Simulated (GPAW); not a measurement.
The O K edge of atom 3 in BaBiO3 (R32), with 2 Bi at 2.22 Å (linear, site symmetry 2), was computed in 3 ways: excited-electron core hole (neutral cell), half core hole and no core hole. Program and functional: GPAW, LDA, without spin-orbit coupling, Gaussian full width 0.9 eV up to 4 eV, rising linearly to 3.5 eV at 25 eV; cells of 5 and 10 atoms (the run without a hole in the smaller).

Each run is counted from its own lowest empty level or Fermi level and scaled to a mean of 1 over its first 20 eV.

```
E (eV)  run 1  run 2  run 3
  -2.0   0.00   0.00   0.00
  -1.5   0.00   0.00   0.00
  -1.0   0.03   0.00   0.01
  -0.5   0.40   0.03   0.24
   0.0   1.19   0.20   1.04
   0.5   0.77   0.42   1.27
   1.0   0.17   0.27   0.67
   1.5   0.04   0.11   0.41
   2.0   0.12   0.27   0.13
   2.5   0.38   0.62   0.09
   3.0   1.06   1.83   0.25
   3.5   1.78   2.75   0.55
   4.0   1.97   2.66   1.54
   4.5   2.30   2.50   2.45
   5.0   2.83   2.22   2.33
   5.5   2.59   1.80   2.75
   6.0   2.13   1.49   2.71
   6.5   1.94   1.36   2.15
   7.0   2.03   1.44   1.67
   7.5   1.76   1.37   1.53
   8.0   1.07   1.03   1.54
   8.5   0.64   0.73   1.29
   9.0   0.69   0.74   0.86
   9.5   0.90   0.93   0.62
  10.0   0.99   1.07   0.68
  10.5   0.97   1.03   0.88
  11.0   0.87   0.86   1.01
  11.5   0.70   0.65   0.99
  12.0   0.56   0.53   0.83
  12.5   0.52   0.53   0.64
  13.0   0.59   0.62   0.53
  13.5   0.72   0.76   0.53
  14.0   0.85   0.89   0.61
  14.5   0.91   0.95   0.73
  15.0   0.89   0.90   0.85
  15.5   0.81   0.80   0.90
  16.0   0.69   0.70   0.86
  16.5   0.59   0.63   0.77
  17.0   0.52   0.59   0.67
  17.5   0.50   0.58   0.59
  18.0   0.52   0.61   0.54
  18.5   0.55   0.66   0.53
  19.0   0.57   0.72   0.54
  19.5   0.58   0.77   0.58
  20.0   0.59   0.82   0.62
  20.5   0.60   0.86   0.65
  21.0   0.61   0.91   0.68
  21.5   0.64   0.98   0.70
  22.0   0.67   1.04   0.73
  22.5   0.71   1.11   0.77
  23.0   0.76   1.17   0.81
  23.5   0.83   1.24   0.86
  24.0   0.90   1.32   0.92
  24.5   1.00   1.41   1.00
  25.0   1.10   1.48   1.10
  25.5   1.19   1.53   1.21
  26.0   1.27   1.53   1.31
  26.5   1.30   1.48   1.38
  27.0   1.29   1.39   1.41
  27.5   1.23   1.27   1.39
  28.0   1.14   1.15   1.31
  28.5   1.02   1.03   1.21
  29.0   0.91   0.94   1.08
  29.5   0.81   0.89   0.96
  30.0   0.75   0.88   0.86
  30.5   0.72   0.90   0.79
  31.0   0.73   0.95   0.76
```

Question: Which run is which?

Run 1: no core hole (area from −2 to 6 eV 8.4, main maxima 0.1 eV (1.22), 5.1 eV (2.84), 7.0 eV (2.03) and 10.1 eV (0.99)). Run 2: excited-electron core hole (neutral cell) (area from −2 to 6 eV 8.2, main maxima 0.6 eV (0.42), 3.6 eV (2.77), 7.2 eV (1.45), 10.1 eV (1.08) and 14.5 eV (0.95)). Run 3: half core hole (area from −2 to 6 eV 7.6, main maxima 0.3 eV (1.36), 4.6 eV (2.45), 5.7 eV (2.84) and 11.2 eV (1.02)). With each curve scaled to its own mean, the area from −2 to 6 eV with the hole is 8.2 against 8.4, and the centre of weight from −1 to 20 eV moves by +0.4 eV (first and strongest maxima below 20 eV: 0.1 eV (1.22), 5.1 eV (2.84) and 7.0 eV (2.03) without the hole, 0.6 eV (0.42), 3.6 eV (2.77), 7.2 eV (1.45) and 10.1 eV (1.08) with it); the shape changes all the same, by 33 % r.m.s.

Measured cost of this study's runs, whether or not they are used above (GPAW, LDA, BaBiO3, cutoff 500 eV), all on 4 MPI ranks of Intel Xeon Platinum 8488C (Sapphire Rapids), shared host:

| run | atoms | k-mesh | spectrum's k-mesh | empty bands | core hole | wall time |
| --- | --- | --- | --- | --- | --- | --- |
| SCF | 5 | 6×6×6 | – | – | – | 23 s |
| core-level spectrum | 5 | 8×8×8 | 5×5×5 | 55 | – | 68 s |
| core-level spectrum | 10 | 3×3×3 | 4×4×4 | 107 | XCH | 1.8 min |
| core-level spectrum | 10 | 3×3×3 | 4×4×4 | 107 | HCH | 1.8 min |

[Banner, clock and machine lines of the logs are left out without a mark of their own.]

[Logs are printed without paths, hosts, clocks, repeated set-up lines and the standing remarks that a program may print on its own settings, such as how far it seeks lower states.]

[Hosts, paths, dates, database ids (printed as entryN), source tags and the programs' standing remarks are cut or masked in the printed files.]

[Lists of maxima count a maximum above −3 eV only where it reaches 4 % of the highest in the window and stands out from its surroundings by 2 % of it (1.5 % where it reaches 55 %); shoulders and weaker maxima are passed over, and of the rest the first, up to two pre-edge ones and the few strongest are named.]
